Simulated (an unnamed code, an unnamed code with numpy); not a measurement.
# SrAlSiH: band edges against volume, part 4 of 4

Aim: follow the gap, extrema and masses of SrAlSiH with volume. The cell was relaxed beforehand at this level; its volume lies 7.4 % under that of the starting entry.

unnamed code; DFT LDA, scalar-relativistic, plane waves, PAW.

So far. Step 14 (Curvature at the band edges, V/V0 0.94): At V/V0 = 0.94 the gap is 0.24 eV, from A to k = (0, 0.46, 0.21), against 0.30 eV (A to k = (0, 0.45, 0.2)) at 0.97.

## (16) Band mesh and path, occupations Gaussian, smearing width 0.01 eV (run 2)

Contents of input.yaml:

```yaml
crystal:
  lattice:
    - [4.119650991, -2.812e-07, 0.0]
    - [-2.059825252, 3.5677225535, 0.0]
    - [0.0, 0.0, 4.3594676581]
  atoms:
    - { symbol: Sr, position: [0.0, 0.0, 0.0151873048] }
    - { symbol: Al, position: [0.6666666667, 0.3333333333, 0.4817412248] }
    - { symbol: Si, position: [0.3333333333, 0.6666666667, 0.5510659152] }
    - { symbol: H, position: [0.6666666667, 0.3333333333, 0.0750055552] }
kpoints:
  mp_grid: { grid: [12, 12, 8] }
  band_path:
    path:
      - [[0.0, 0.0, 0.0], [0.5, 0.0, 0.0], [0.33333333, 0.33333333, 0.0], [0.0, 0.0, 0.0], [0.0, 0.0, 0.5], [0.5, 0.0, 0.5], [0.33333333, 0.33333333, 0.5], [0.0, 0.0, 0.5]]
      - [[0.5, 0.0, 0.5], [0.5, 0.0, 0.0]]
      - [[0.33333333, 0.33333333, 0.5], [0.33333333, 0.33333333, 0.0]]
    npoints: 8
hamiltonian:
  xc: lda
scf:
  occupations: { method: gaussian, width: 0.01 }
  n_extra_bands: 10
output:
  eigenvalues: true
  boltztrap: { nscf_kmesh: [12, 12, 10] }
checkpoint:
  read: start.run
  write: ck
  compress: false
  write_wavefunctions: false
  write_every: 100000
```

On the command line:

```bash
dft run input.yaml --threads 4 --pin off --max-ram 8192MiB --backend cpu --events-out ev --progress --plain --runs-dir out
```

Numbers of over 12 decimals in the logs are rounded to 6 here.

Log:

```text
[...]
Crystal: 4 atoms, lattice volume = 64.074 Å³
Basis set: ecut = 420 eV, 1203 PW (Γ)
Bands: 19, of which v1, the nominal top of the filled ones, is band 9 counted from 1 (8 counted from 0)
Symmetry: 6 space group operations
[...]
k-points: 131 of 1152 (time reversal used)
[...]
--- Band table (eV; the first three rows and the last of 131) ---
  k-point 0: bands = [... 5 lower, 4.3122, 7.1584, 7.1584, 7.3715, 9.6531, 11.2098, 11.2098, 13.1184, ... 6 higher]
  k-point 1: bands = [... 5 lower, 3.9750, 7.2325, 7.2325, 7.5807, 9.8716, 10.7643, 10.7643, 13.0144, ... 6 higher]
  k-point 2: bands = [... 5 lower, 3.2278, 7.4335, 7.4335, 8.0350, 10.1357, 10.1357, 10.4476, 11.9812, ... 6 higher]
  k-point 130: bands = [... 5 lower, 2.2246, 4.0843, 5.3823, 7.0381, 10.9163, 13.0203, 13.3595, 14.0483, ... 6 higher]
[key lines of the parts left out:]
SCF converged after 3 iterations
Free energy (F): -4583.334369 eV
Fermi energy:    8.886104 eV
```

Wall time 9.5 s (4 threads of Arm Neoverse V1, shared host); peak memory 0.47 GiB.

## (17) Curvature at the band edges, V/V0 0.9

input.yaml, the sections that differ from step 16:

```yaml
kpoints:
  mp_grid: { grid: [12, 12, 8] }
output:
  eigenvalues: true
  eigenstates:
    kpoints:
      - [0.0, -0.539752749, 0.222778595]
      - [0.005245303, -0.5423754, 0.222778595]
      - [0.0, -0.535210184, 0.222778595]
      - [0.0, -0.539752749, 0.228329242]
      - [0.003708989, -0.538395165, 0.222778595]
      - [0.003708989, -0.544819322, 0.222778595]
      - [0.003708989, -0.541607243, 0.226703495]
      - [0.003708989, -0.541607243, 0.218853695]
      [... 204 more points cut here ...]
# crystal, hamiltonian, scf, checkpoint: as in step 16
```

Log:

```text
[...]
Crystal: 4 atoms, lattice volume = 64.074 Å³
Basis set: ecut = 420 eV, 1203 PW (Γ)
Bands: 19, of which v1, the nominal top of the filled ones, is band 9 counted from 1 (8 counted from 0)
Symmetry: 6 space group operations
[...]
k-points: 131 of 1152 (time reversal used)
[...]
--- Band table (eV; the first three rows and the last of 131) ---
  k-point 0: bands = [... 5 lower, 4.3122, 7.1584, 7.1584, 7.3715, 9.6531, 11.2098, 11.2098, 13.1184, ... 6 higher]
  k-point 1: bands = [... 5 lower, 3.9750, 7.2325, 7.2325, 7.5807, 9.8716, 10.7643, 10.7643, 13.0144, ... 6 higher]
  k-point 2: bands = [... 5 lower, 3.2278, 7.4335, 7.4335, 8.0350, 10.1357, 10.1357, 10.4476, 11.9812, ... 6 higher]
  k-point 130: bands = [... 5 lower, 2.2246, 4.0843, 5.3823, 7.0381, 10.9163, 13.0203, 13.3595, 14.0483, ... 6 higher]
[key lines of the parts left out:]
SCF converged after 3 iterations
Free energy (F): -4583.334369 eV
Fermi energy:    8.886104 eV
```

It took 11 s on 4 threads; peak memory 0.47 GiB; 42 s of CPU time.

At V/V0 = 0.9 the gap is 0.16 eV, from A to k = (0, 0.46, 0.22), against 0.24 eV (A to k = (0, 0.46, 0.21)) at 0.94.

## (18) Another volume, V/V0 0.85

The next volume of the series.

The cell differs from the one that the last finished run ended in (a 4.120 → 3.953 Å, b 4.120 → 3.953 Å, c 4.359 → 4.472 Å).

Contents of input.yaml:

```yaml
crystal:
  lattice:
    - [3.9528555012, -2.698e-07, 0.0]
    - [-1.9764275169, 3.4232734164, 0.0]
    - [0.0, 0.0, 4.4720726363]
  atoms:
    - { symbol: Sr, position: [0.0, 0.0, 0.006741392] }
    - { symbol: Al, position: [0.6666666667, 0.3333333333, 0.4664169455] }
    - { symbol: Si, position: [0.3333333333, 0.6666666667, 0.5551582536] }
    - { symbol: H, position: [0.6666666667, 0.3333333333, 0.0946834089] }
kpoints:
  mp_grid: { grid: [12, 12, 8] }
hamiltonian:
  xc: lda
scf:
  occupations: { method: gaussian, width: 0.02 }
output:
  forces: true
  stress: true
  eigenvalues: true
relax:
  adjacent_minimum: "off"
  f_tol: 0.001
  max_steps: 60
  cell: { stress_tol: 0.02, fix: [volume] }
```

Log:

```text
[...]
Crystal: 4 atoms, lattice volume = 60.515 Å³
Basis set: ecut = 420 eV, 1179 PW (Γ)
Bands: 13, of which v1, the nominal top of the filled ones, is band 9 counted from 1 (8 counted from 0)
Symmetry: 6 space group operations
[...]
k-points: 131 of 1152 (time reversal used)
[...]
cell:  # Å, volume = 60.5148 Å³
    - [4.110592, -2.805940488203522e-7, 4.863849967798485e-18]
    - [-2.055296, 3.559877, -9.727699935596985e-18]
    - [5.502727779911621e-18, -9.531005597519567e-18, 4.135442]
  atoms:
[...]
- { symbol: Al, position: [0.666667, 0.333333, 0.501722] }
    - { symbol: Si, position: [0.333333, 0.666667, 0.542866] }
    - { symbol: H, position: [0.666667, 0.333333, 0.056338] }
[key lines of the parts left out:]
SCF converged after 4 iterations
Free energy (F): -4583.156057 eV
Fermi energy:    9.508078 eV
P = ⅓ Tr σ = 9.9056 GPa (99.056 kbar)
```

Run time: 48 s. Hardware: 4 threads; peak memory 0.47 GiB.

The relaxation ends with a largest force component of 1.1e-4 eV/Å.

## (19) Bands over the whole zone, occupations Fermi-Dirac, smearing width 0.025 eV

Contents of input.yaml:

```yaml
crystal:
  lattice:
    - [4.1105920631, -2.806e-07, 0.0]
    - [-2.0552957885, 3.5598772915, 0.0]
    - [0.0, 0.0, 4.1354423188]
  atoms:
    - { symbol: Sr, position: [0.0, 0.0, 0.0220738546] }
    - { symbol: Al, position: [0.6666666667, 0.3333333333, 0.5017222909] }
    - { symbol: Si, position: [0.3333333333, 0.6666666667, 0.5428655229] }
    - { symbol: H, position: [0.6666666667, 0.3333333333, 0.0563383316] }
kpoints:
  mp_grid: { grid: [12, 12, 8] }
  band_path:
    path:
      - [[0.0, 0.0, 0.0], [0.5, 0.0, 0.0], [0.33333333, 0.33333333, 0.0], [0.0, 0.0, 0.0], [0.0, 0.0, 0.5], [0.5, 0.0, 0.5], [0.33333333, 0.33333333, 0.5], [0.0, 0.0, 0.5]]
      - [[0.5, 0.0, 0.5], [0.5, 0.0, 0.0]]
      - [[0.33333333, 0.33333333, 0.5], [0.33333333, 0.33333333, 0.0]]
    npoints: 8
hamiltonian:
  xc: lda
scf:
  occupations: { method: fermi_dirac, width: 0.025 }
  n_extra_bands: 10
output:
  eigenvalues: true
  boltztrap: { nscf_kmesh: [12, 12, 10] }
checkpoint:
  read: start.run
  write: ck
  compress: false
  write_wavefunctions: false
  write_every: 100000
```

Log:

```text
[...]
Crystal: 4 atoms, lattice volume = 60.515 Å³
Basis set: ecut = 420 eV, 1177 PW (Γ)
Bands: 19, of which v1, the nominal top of the filled ones, is band 9 counted from 1 (8 counted from 0)
Symmetry: 6 space group operations
[...]
k-points: 131 of 1152 (time reversal used)
[...]
--- Band table (eV; the first three rows and the last of 131) ---
  k-point 0: bands = [... 5 lower, 5.1039, 7.5063, 7.5063, 8.3241, 10.0537, 11.7929, 11.7929, 13.9449, ... 6 higher]
  k-point 1: bands = [... 5 lower, 4.7515, 7.5947, 7.5947, 8.4463, 10.3821, 11.2845, 11.2845, 13.9293, ... 6 higher]
  k-point 2: bands = [... 5 lower, 3.9326, 7.8369, 7.8369, 8.7925, 10.5684, 10.5684, 11.1946, 12.6963, ... 6 higher]
  k-point 130: bands = [... 5 lower, 2.8897, 4.4338, 6.1057, 7.6042, 11.6971, 13.6394, 13.9127, 14.7093, ... 6 higher]
[key lines of the parts left out:]
SCF converged after 3 iterations
Free energy (F): -4583.156101 eV
Fermi energy:    9.505094 eV
```

Wall time 10 s (4 threads); peak memory 0.47 GiB.

The electronic bands at the labelled points (eV, zero at the Fermi level of the run; # counts the bands kept):

```csv
point,#1,#2,#3,#4,#5,#6,#7,#8
Γ,-4.40,-2.00,-2.00,-1.18,0.55,2.29,2.29,4.44
halfway,-5.54,-2.74,-2.20,-1.31,0.61,3.02,3.14,3.43
M,-7.50,-3.18,-2.38,-1.38,0.67,2.05,3.01,3.69
halfway,-7.33,-4.07,-2.20,-1.11,0.61,1.59,3.84,4.55
K,-7.22,-4.81,-2.09,-0.85,0.00,2.63,2.64,5.54
halfway,-5.77,-3.08,-2.31,-1.28,1.25,2.05,2.24,4.54
Γ,-4.40,-2.00,-2.00,-1.18,0.55,2.29,2.29,4.44
halfway,-5.57,-1.67,-1.67,-0.71,1.06,1.06,1.69,3.19
A,-6.90,-1.22,-1.22,0.07,0.50,0.50,1.75,1.75
halfway,-6.16,-3.95,-2.44,-1.66,0.86,2.63,2.99,4.17
L,-5.89,-5.20,-3.04,-2.23,1.01,4.30,4.74,5.83
halfway,-6.19,-5.15,-3.26,-2.09,2.09,2.96,5.51,5.60
H,-6.62,-5.07,-3.40,-1.90,2.19,4.13,4.41,5.20
halfway,-5.98,-4.39,-2.75,-1.82,1.64,2.63,2.86,4.51
A,-6.90,-1.22,-1.22,0.07,0.50,0.50,1.75,1.75
jump to L,-5.89,-5.20,-3.04,-2.23,1.01,4.30,4.74,5.83
halfway,-6.96,-3.98,-2.74,-1.62,0.17,3.46,3.64,5.31
M,-7.50,-3.18,-2.38,-1.38,0.67,2.05,3.01,3.69
jump to H,-6.62,-5.07,-3.40,-1.90,2.19,4.13,4.41,5.20
halfway,-7.00,-4.17,-3.90,-1.51,2.69,3.22,3.83,4.24
K,-7.22,-4.81,-2.09,-0.85,0.00,2.63,2.64,5.54
```

The electronic bands as a text plot (rows in eV, shown from -7.5 to 3.8 only):

```
    3.6 |  ****** *       *    *    *  *    **     *    *    **
    3.1 |   *****  ***  **         * **   *   **   *     **  ***
    2.6 | ** *        *   *    *   * *     * ** *** *   *   *  **
    2.2 |**   **   **  ******  ******       *  *  ***    ***
    1.7 |       ***  *       *   **       *     **  *         *
    1.2 | *           *****   *    *    **        **           *
    0.7 |* *******   *     *** *********           ****   *
    0.3 |         ***                                  ***      *
   -0.2 |                       ***                 *
   -0.7 |          *           *   *               *
   -1.1 |********** *********** **  *                         ***
   -1.6 |                     **  ** *          *** *  **** **
   -2.1 |*****   *************      * **********   * **    *
   -2.6 | *** ***       ***        * **         ****    ***     *
   -3.0 |    ***       *            *  ****   **     ***  *    *
   -3.5 |       *     *                    ***    *     ** ** *
   -4.0 |        *   *               *                       *
   -4.4 |*        * *      **         *         **     *     ***
   -4.9 | **       *      *  **        *   *** *     **    **   *
   -5.4 |   *           **              ***   *
   -5.9 |    *         *       *      *****   ****   *
   -6.3 |             *         *   **     * *    *   *
   -6.8 |     *      *           ***        *      **  *   ***
   -7.3 |      ******                                   ***   ***
         Γ     M   K        Γ     A     L   H       A|L   M|H   K
```

Of the bands kept, 1 crosses the Fermi level on this path.

## (20) The series

This step: DFT LDA, scalar-relativistic, plane waves, PAW (unnamed code with numpy post-processing).

Series, by row:

```csv
V/V0,pressure (GPa),gap (eV),VBM,CBM,electron conductivity mass (m_e),hole conductivity mass (m_e)
1.06,-2.73,0.4634,A,general,0.242,0.673
1.03,-1.45,0.4145,A,general,0.242,0.502
0.97,1.63,0.3048,A,general,0.237,0.317
0.94,3.46,0.2449,A,general,0.234,0.271
0.9,6.17,0.1624,A,general,0.23,0.211
0.85,9.91,-0.0694,-,-,-,-
```

The gap by pressure:

| pressure (GPa) | gap (eV) |
| --- | --- |
| -2.73 | 0.463 |
| -1.45 | 0.414 |
| 1.63 | 0.305 |
| 3.46 | 0.245 |
| 6.17 | 0.162 |
| 9.91 | -0.0694 |

## (21) Outcome

```json
{
 "V/V0, first and last": "1.06 and 0.85",
 "pressure (GPa), first and last": "-2.73 and 9.91",
 "gap (eV), first and last": "0.4634 and -0.0694"
}
```

A parabola through the 4 points from -2.7 to 3.5 GPa with the conduction minimum at a point off the standard path gives a gap of 0.36 eV and a slope of -36 meV/GPa at zero pressure. The gap closes under compression. A real crystal may change phase within this range. Semilocal functionals usually give gaps that are too small, and light masses that are too light along with them. Spin–orbit coupling is left out, which can shift and split bands of the heavier elements.

[Launcher and loader lines and one remark on files are left out of these logs.]

[Logs are printed without paths, hosts, clocks, repeated set-up lines and the standing remarks that a program may print on its own settings, such as how far it seeks lower states.]

[Hosts, paths, dates, database ids (printed as entryN), source tags and the programs' standing remarks are cut or masked in the printed files.]
